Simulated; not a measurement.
## NiSe2 (model structure): convergence and level of theory in optics

How far do the settings move the optical read-outs of NiSe2 (model structure)? The cell was made here by substitution or stacking, whether or not such a phase is known.

Method: DFT, PBE, plane-wave PAW, default files, scalar-relativistic, independent-particle optical response without local fields.

## Step 1: Starting point

The cell holds 3 atoms: 2 Se and 1 Ni. Its edges and angles: a = 3.617 Å, b = 3.617 Å, c = 28.717 Å, α = 90.0°, β = 90.0°, γ = 120.0°. All Pt replaced by Ni in a single layer of PtSe2. Vacuum lies along c. The height across the vacuum is the one that the program set for its solve, not the one typed.

Structure file:

```cif
data_structure
_symmetry_space_group_name_H-M 'P 1'
_symmetry_Int_Tables_number 1
_cell_length_a 3.6170
_cell_length_b 3.6170
_cell_length_c 28.7166
_cell_angle_alpha 90.000
_cell_angle_beta 90.000
_cell_angle_gamma 120.000
_cell_volume 325.36
loop_
_atom_site_label
_atom_site_type_symbol
_atom_site_fract_x
_atom_site_fract_y
_atom_site_fract_z
_atom_site_occupancy
Se1 Se 0.00000 0.00000 0.36546 1
Se2 Se 0.66667 0.33333 0.27985 1
Ni3 Ni 0.33333 0.66667 0.32265 1
```

## Step 2: Relaxation

The structure was built or cut out here, so it is relaxed before any spectrum is computed.

This step: DFT, PBE, plane-wave PAW, default files, scalar-relativistic, relaxation.

input.yaml

```yaml
crystal:
  lattice:
    - [3.61703404, 0.0, 0.0]
    - [-1.80851702, 3.13244336, 0.0]
    - [0.0, 0.0, 18.531]
  atoms:
    - { symbol: Se, position: [0.0, 0.0, 0.56632942] }
    - { symbol: Se, position: [0.66666667, 0.33333333, 0.43367058] }
    - { symbol: Ni, position: [0.33333333, 0.66666667, 0.5], spin: 1.0 }
  periodic: [true, true, false]
magnetization:
  spin_polarized: true
kpoints:
  mp_grid: { grid: [9, 9, 1] }
scf:
  occupations: { method: fermi_dirac, width: 0.05 }
hamiltonian:
  xc: pbe
  pseudopotentials: { kind: paw }
output:
  forces: true
  stress: true
relax:
  f_tol: 0.02
  max_steps: 50
  cell: {}
```

Launch:

```bash
dft run input.yaml --threads 4 --pin off --max-ram 8192MiB --backend cpu --events-out ev --progress --plain --runs-dir out
```

Numbers of over 12 decimals in the logs are rounded to 6 here.

The program printed:

```text
[...]
cell:  # Å, volume = 310.7772 Å³
    - [3.535027, 0, 0]
    - [-1.767514, 3.061423, 0]
    - [0, 0, 28.71660192808]
  atoms:
    - { symbol: Se, position: [-3.0520254211832817e-19, 0, 0.365975] }
    - { symbol: Se, position: [0.666667, 0.333333, 0.279331] }
    - { symbol: Ni, position: [0.333333, 0.666667, 0.322653] }
[key lines of the parts left out:]
SCF converged after 10 iterations
Magnetization: 0.0000 μB (25.0000 up, 25.0000 down)
Free energy (F): -16778.613640 eV
Fermi energy:    -4.965799 eV
P = ½ c Tr σ = 0.0003 N/m
```

The job ended after 23 s (4 threads of Arm Neoverse V2, shared host; peak memory 0.78 GiB).

With the open boundary the program solves in a cell lengthened to 28.7 Å along the normal; volumes below are of that cell.

The steps of the relaxation:

```
step  energy less that of the first step (eV)  largest force component (eV/Å)  volume (Å³)
   1                                   0.0000                          0.2210       325.36
   2                                  -0.0305                          0.0827       316.27
   3                                  -0.0356                          0.0074       310.39
   4                                  -0.0357                          0.0018       310.78
  5*                                  -0.0353                          0.0017       310.78
```

Relaxation steps marked * repeat the geometry before them on a plane-wave basis chosen anew for their cell, so energy and pressure can jump there.

The run keeps the 12 symmetry operations that it works with, so distortions that break them were not tested.

| cell as run | before | after | change |
| --- | --- | --- | --- |
| a (Å) | 3.617 | 3.535 | -2.3 % |
| b (Å) | 3.617 | 3.535 | -2.3 % |

The atoms that moved most (Å, along periodic axes as changes of fractional coordinates times the final cell, across vacuum about the mean position):

```
atom     dx     dy      dz  length
 Se1  0.000  0.000   0.015   0.015
 Se2  0.000  0.000  -0.015   0.015
```

The relaxed structure:

```xyz
3
Lattice="3.5350 0.0000 0.0000 -1.7675 3.0614 0.0000 0.0000 0.0000 28.7166" Properties=species:S:1:pos:R:3
Se    0.0000    0.0000   10.5096
Se    1.7675    1.0205    8.0214
Ni    0.0000    2.0409    9.2655
```

The relaxation ends with a largest force component of 0.0017 eV/Å. No moment survives the cycle: this start ends non-magnetic.

## Step 3: Spectrum

The spectrum is a sum over vertical transitions between filled and empty bands at the fixed density, so many empty bands are needed.

This step: DFT, PBE, plane-wave PAW, default files, scalar-relativistic, independent-particle optical response without local fields.

input.yaml

```yaml
crystal:
  lattice:
    - [3.5350271933, 0.0, 0.0]
    - [-1.7675135966, 3.0614233524, 0.0]
    - [0.0, 0.0, 17.49]
  atoms:
    - { symbol: Se, position: [0.0, 0.0, 0.571130099] }
    - { symbol: Se, position: [0.6666666667, 0.3333333333, 0.428869901] }
    - { symbol: Ni, position: [0.3333333333, 0.6666666667, 0.5] }
kpoints:
  mp_grid: { grid: [9, 9, 1] }
scf:
  occupations: { method: gaussian, width: 0.02 }
hamiltonian:
  xc: pbe
  pseudopotentials: { kind: paw }
output:
  optics:
    e_range: [0, 12]
    de: 0.05
    sigma: 0.1
    nscf_kmesh: { grid: [15, 15, 1] }
    bands: { spectra_wanted_up_to: 12 }
```

The program printed:

```text
[...]
Crystal: 3 atoms, lattice volume = 189.281 Å³
Basis set: ecut = 420 eV, 3665 PW (Γ)
Bands: 30, of which v1, the nominal top of the filled ones, is band 25 counted from 1 (24 counted from 0)
[...]
k-points: 12 of 81
[...]
SCF 1 converged in 10 iterations: F = -16778.612025 eV  dr2 = 8.76e-12
[...]
SCF converged after 10 iterations
Free energy (F): -16778.612025 eV
[...]
Fermi energy:    -0.124603 eV
[...]
(head of the table of spectra)
# eps_inf(xx yy zz) = 15.293313 15.293313 4.073612
# eps_inf_bands = all
# eps_inf_summed_bands(xx yy zz) = 15.255116 15.255116 4.033885
# eps_inf_completed(xx yy zz) = 15.293313 15.293313 4.073612
# k_sum = mesh_cells
# eps2_relative_error = 0.0006
# eps_inf_relative_error = 0.0038
# f_sum_n_eff(xx yy zz) = 15.889982 15.889982 15.734355 of n_electrons = 50.000000
# f_sum_n_eff_momentum_only(xx yy zz) = 14.038202 14.038202 13.988480
# n_bands = 56
# n_bands_set_by = photon_energy
# valid_up_to_ev = 18.235949
# evaluated_top_ev = 124.750000
# all_electron_strengths = true
# band_completion = completed
# lanczos_steps = 9
# wanted_up_to_ev = 12.000000
# change_inside_cells = 0.0006 (estimated)
```

Wall time 27 s (4 threads); peak memory 1.1 GiB; 1.7 min of CPU time.

Numbers from this step:

```
static polarisability along x                         : 19.89 Å
onset (0.5 % absorbance, or the direct gap if higher) : 0.6383 eV
strongest absorbance peak                             : 1.093 eV
peak absorbance                                       : 18.59 %
least direct gap on the mesh                          : 0.6383 eV
bands summed                                          : 56
spectra valid up to                                   : 18.24 eV
program's estimate of the k-sum error in Im epsilon   : 0.06 %
electrons in the f-sum                                : 15.89
```

Absorbance of the free sheet, E ∥ x or y against photon energy; read off at these points:

photon energy (eV), absorbance of the free sheet, E ∥ x or y (%) and a bar:
```
    0.250        0.0 
    0.500        0.2 
    0.750       10.5 #################
    1.000       16.9 ###########################
    1.100       18.6 ##############################
    1.250       14.7 ########################
    1.500       11.5 ###################
    1.750        8.6 ##############
    2.000        7.8 #############
    2.250        7.8 #############
    2.500        7.7 ############
    2.750       10.5 #################
    2.850       11.4 ##################
    3.000       10.2 #################
    3.250        6.8 ###########
    3.500        7.8 #############
    3.600        8.6 ##############
    3.750        5.5 #########
    4.000        3.0 #####
    4.250        4.3 #######
    4.500        3.3 #####
    4.750        4.2 #######
    5.000        5.6 #########
    5.250        4.9 ########
    5.500        4.1 #######
    5.750        5.0 ########
    6.000        4.4 #######
    6.250        8.1 #############
    6.500       10.0 ################
    6.750        9.2 ###############
    7.000       10.8 #################
    7.250       11.5 ###################
    7.350       11.8 ###################
    7.500       10.1 ################
    7.750        9.7 ################
    8.000        8.5 ##############
    8.250        7.3 ############
    8.500        7.3 ############
    8.750        8.4 ##############
    9.000        8.3 #############
    9.250        9.4 ###############
    9.500        8.6 ##############
    9.750        9.8 ################
   10.000       11.3 ##################
   10.250       12.9 #####################
   10.500       10.4 #################
   10.750       10.1 ################
   11.000       10.8 ##################
   11.250       10.1 ################
   11.500       10.8 #################
   11.750       11.1 ##################
   12.000        9.0 ###############
```

The most distinct maxima of the absorbance of the free sheet, E ∥ x or y lie at 1.10, 2.85, 4.90, 7.35 and 10.25 eV, the highest at 1.1 eV. 

## Step 4: Sum at the mesh points, 15×15×1

Without k·p interpolation the sum runs over the mesh points alone, as most programs do it; it is cheaper and noisier.

Changes to input.yaml since step 3:

```diff
@@ -22,2 +22,3 @@
     nscf_kmesh: { grid: [15, 15, 1] }
+    kdotp_interpolation: "off"
     bands: { spectra_wanted_up_to: 12 }
```

The program printed:

```text
[...]
Crystal: 3 atoms, lattice volume = 189.281 Å³
Basis set: ecut = 420 eV, 3665 PW (Γ)
Bands: 30, of which v1, the nominal top of the filled ones, is band 25 counted from 1 (24 counted from 0)
[...]
k-points: 12 of 81
[...]
SCF 1 converged in 10 iterations: F = -16778.612025 eV  dr2 = 8.76e-12
[...]
SCF converged after 10 iterations
Free energy (F): -16778.612025 eV
[...]
Fermi energy:    -0.124603 eV
[...]
(head of the table of spectra)
# eps_inf(xx yy zz) = 16.157736 16.157736 4.073641
# eps_inf_bands = all
# eps_inf_summed_bands(xx yy zz) = 16.119539 16.119539 4.033914
# eps_inf_completed(xx yy zz) = 16.157736 16.157736 4.073641
# k_sum = mesh_points (output.optics.kdotp_interpolation: off)
# eps_inf_relative_error = 0.0781
# f_sum_n_eff(xx yy zz) = 15.907535 15.907535 15.723660 of n_electrons = 50.000000
# f_sum_n_eff_momentum_only(xx yy zz) = 14.065214 14.065214 13.988357
# n_bands = 56
# n_bands_set_by = photon_energy
# valid_up_to_ev = 18.448605
# evaluated_top_ev = 124.650000
# all_electron_strengths = true
# band_completion = completed
# lanczos_steps = 9
# wanted_up_to_ev = 12.000000
```

It took 13 s on 4 threads; peak memory 0.69 GiB.

Numbers from this step:

- static polarisability along x: 21.10 Å
- spectra valid up to: 18.45 eV
- electrons in the f-sum: 15.91

The sum runs over mesh points 0.14 Å⁻¹ apart with no interpolation, so peaks are partly noise of the mesh and static values carry its error.

The absorbance of the free sheet has structure finer than the step of the table below, so its rows give means over 0.5 eV, whole bins alone (the curve runs from 0 to 12 eV). Peaks (eV: height): base run 1.10: 18.6, 2.85: 11.4, 4.90: 5.96, 7.35: 11.8, 10.25: 12.9; sum at the mesh points, 15×15×1 1.10: 18.5, 2.80: 12.9, 6.55: 13.3, 7.10: 12.7, 7.80: 12.0, 9.85: 13.2, 11.15: 12.0.

The runs together. Absorbance of the free sheet against photon energy; means over each step:

| photon energy (eV) | base run (%) | sum at the mesh points, 15×15×1 (%) |
| --- | --- | --- |
| 0.5 | 2.39 | 3.25 |
| 1.0 | 15.7 | 15.1 |
| 1.5 | 11.5 | 11.6 |
| 2.0 | 8.07 | 8.30 |
| 2.5 | 8.22 | 8.16 |
| 3.0 | 9.80 | 10.00 |
| 3.5 | 7.44 | 7.35 |
| 4.0 | 3.55 | 3.48 |
| 4.5 | 3.65 | 3.77 |
| 5.0 | 5.48 | 5.32 |
| 5.5 | 4.65 | 4.69 |
| 6.0 | 5.07 | 5.31 |
| 6.5 | 9.40 | 9.31 |
| 7.0 | 10.6 | 10.4 |
| 7.5 | 10.5 | 10.2 |
| 8.0 | 8.49 | 8.38 |
| 8.5 | 7.56 | 7.59 |
| 9.0 | 8.47 | 9.12 |
| 9.5 | 9.16 | 8.19 |
| 10.0 | 11.4 | 12.1 |
| 10.5 | 11.0 | 11.0 |
| 11.0 | 10.5 | 10.4 |
| 11.5 | 10.8 | 10.7 |

The static polarisability goes from 19.9 to 21.1 Å and the least direct gap stays at 0.638 eV, in 49 % of the base run's time.

## Step 5: Spin-orbit coupling

Does spin-orbit coupling matter here? It needs spinor wave functions, so it costs several times more.

This step: DFT, PBE, plane-wave PAW, default files, with spin-orbit coupling, independent-particle optical response without local fields.

Changes to input.yaml since step 4:

```diff
@@ -15,3 +15,6 @@
   xc: pbe
-  pseudopotentials: { kind: paw }
+  pseudopotentials: { kind: paw_fr }
+magnetization:
+  noncollinear: true
+  spin_orbit: true
 output:
@@ -22,3 +25,2 @@
     nscf_kmesh: { grid: [15, 15, 1] }
-    kdotp_interpolation: "off"
     bands: { spectra_wanted_up_to: 12 }
```

The program printed:

```text
[...]
Crystal: 3 atoms, lattice volume = 189.281 Å³
Basis set: ecut = 420 eV, 3665 PW (Γ)
Bands: 60, of which v1, the nominal top of the filled ones, is band 50 counted from 1 (49 counted from 0)
[...]
k-points: 12 of 81
[...]
SCF 1 converged in 13 iterations: F = -16779.255033 eV  dr2 = 6.12e-12
[...]
SCF converged after 13 iterations
Magnetization: |M| = 0.0000 μB,  M = (+0.0000, +0.0000, +0.0000) μB
[...]
Free energy (F): -16779.255033 eV
[...]
Fermi energy:    -0.053479 eV
[...]
(head of the table of spectra)
# eps_inf(xx yy zz) = 15.487520 15.487520 4.063335
# eps_inf_bands = all
# eps_inf_summed_bands(xx yy zz) = 15.448798 15.448798 4.022799
# eps_inf_completed(xx yy zz) = 15.487520 15.487520 4.063335
# k_sum = mesh_cells
# eps2_relative_error = 0.0006
# eps_inf_relative_error = 0.0038
# smearing_carriers = left_out (output.optics.smearing_carriers)
# f_sum_n_eff(xx yy zz) = 15.853366 15.853366 15.678722 of n_electrons = 50.000000
# f_sum_n_eff_momentum_only(xx yy zz) = 14.004739 14.004739 13.941314
# n_bands = 111
# n_bands_set_by = photon_energy
# valid_up_to_ev = 18.217858
# evaluated_top_ev = 124.750000
# all_electron_strengths = true
# band_completion = completed
# lanczos_steps = 9
# wanted_up_to_ev = 12.000000
# change_inside_cells = 0.0006 (estimated)
```

Run time: 5.5 min. Hardware: 4 threads; peak memory 1.9 GiB.

Numbers from this step:

| Item | Value |
| --- | --- |
| static polarisability along x | 20.16 Å |
| onset (0.5 % absorbance, or the direct gap if higher) | 0.5971 eV |
| peak absorbance | 19.09 % |
| least direct gap on the mesh | 0.5971 eV |
| bands summed | 111 |
| spectra valid up to | 18.22 eV |
| electrons in the f-sum | 15.85 |

The gap is nearly closed at this step, so fixed occupations are doubtful.

The absorbance of the free sheet has structure finer than the step of the table below, so its rows give means over 0.5 eV, whole bins alone (the curve runs from 0 to 12 eV). Peaks (eV: height): base run 1.10: 18.6, 2.85: 11.4, 4.90: 5.96, 7.35: 11.8, 10.25: 12.9; spin-orbit coupling 1.10: 19.1, 2.85: 11.1, 7.30: 11.8, 10.20: 12.4.

The runs together. Absorbance of the free sheet against photon energy; means over each step:

| photon energy (eV) | base run (%) | spin-orbit coupling (%) |
| --- | --- | --- |
| 0.5 | 2.39 | 2.84 |
| 1.0 | 15.7 | 15.4 |
| 1.5 | 11.5 | 10.8 |
| 2.0 | 8.07 | 8.30 |
| 2.5 | 8.22 | 8.46 |
| 3.0 | 9.80 | 9.67 |
| 3.5 | 7.44 | 7.33 |
| 4.0 | 3.55 | 3.76 |
| 4.5 | 3.65 | 3.55 |
| 5.0 | 5.48 | 5.41 |
| 5.5 | 4.65 | 4.58 |
| 6.0 | 5.07 | 5.45 |
| 6.5 | 9.40 | 9.37 |
| 7.0 | 10.6 | 10.5 |
| 7.5 | 10.5 | 10.3 |
| 8.0 | 8.49 | 8.51 |
| 8.5 | 7.56 | 7.58 |
| 9.0 | 8.47 | 8.48 |
| 9.5 | 9.16 | 9.22 |
| 10.0 | 11.4 | 11.4 |
| 10.5 | 11.0 | 11.1 |
| 11.0 | 10.5 | 10.4 |
| 11.5 | 10.8 | 10.6 |

The static polarisability goes from 19.9 to 20.2 Å, the least direct gap goes from 0.638 to 0.597 eV, the onset goes from 0.638 to 0.597 eV and the strongest peak stays at 1.09 eV, at 12 times the base run's time.

## Step 6: A changed input

In this try the input is made faulty on purpose, to show what that does.

This step: DFT, PBE, plane-wave PAW, default files, scalar-relativistic, independent-particle optical response without local fields.

Changes to input.yaml since step 5:

```diff
@@ -13,8 +13,6 @@
   occupations: { method: gaussian, width: 0.02 }
+  max_iter: 60
 hamiltonian:
   xc: pbe
-  pseudopotentials: { kind: paw_fr }
-magnetization:
-  noncollinear: true
-  spin_orbit: true
+  pseudopotentials: { kind: paw }
 output:
@@ -26 +24,2 @@
     bands: { spectra_wanted_up_to: 12 }
+    scheme: voigt
```

The program printed:

```text
Error: YAML parse error: error: line 25 column 5: unknown variant `voigt`, expected one of fermi_dirac, gaussian, methfessel_paxton
  --> <input>:25:5
   |
23 |     nscf_kmesh: { grid: [15, 15, 1] }
24 |     bands: { spectra_wanted_up_to: 12 }
25 |     scheme: voigt
   |     ^ unknown variant `voigt`, expected one of fermi_dirac, gaussian, methfessel_paxton
```

Elapsed: 0.02 s, on 4 threads; peak memory 0.022 GiB.

The run ended with an error.

The program's message: “Error: YAML parse error: error: line 25 column 5: unknown variant `voigt`, expected one of fermi_dirac, gaussian, methfessel_paxton”

The change that led to it: output.optics.scheme = "voigt".

The cure is to go back to the base run's input.

(Continued in part 2 of 2.)

[Logs are printed without paths, hosts, clocks, repeated set-up lines and the standing remarks that a program may print on its own settings, such as how far it seeks lower states.]

[Hosts, paths, dates, database ids (printed as entryN), source tags and the programs' standing remarks are cut or masked in the printed files.]
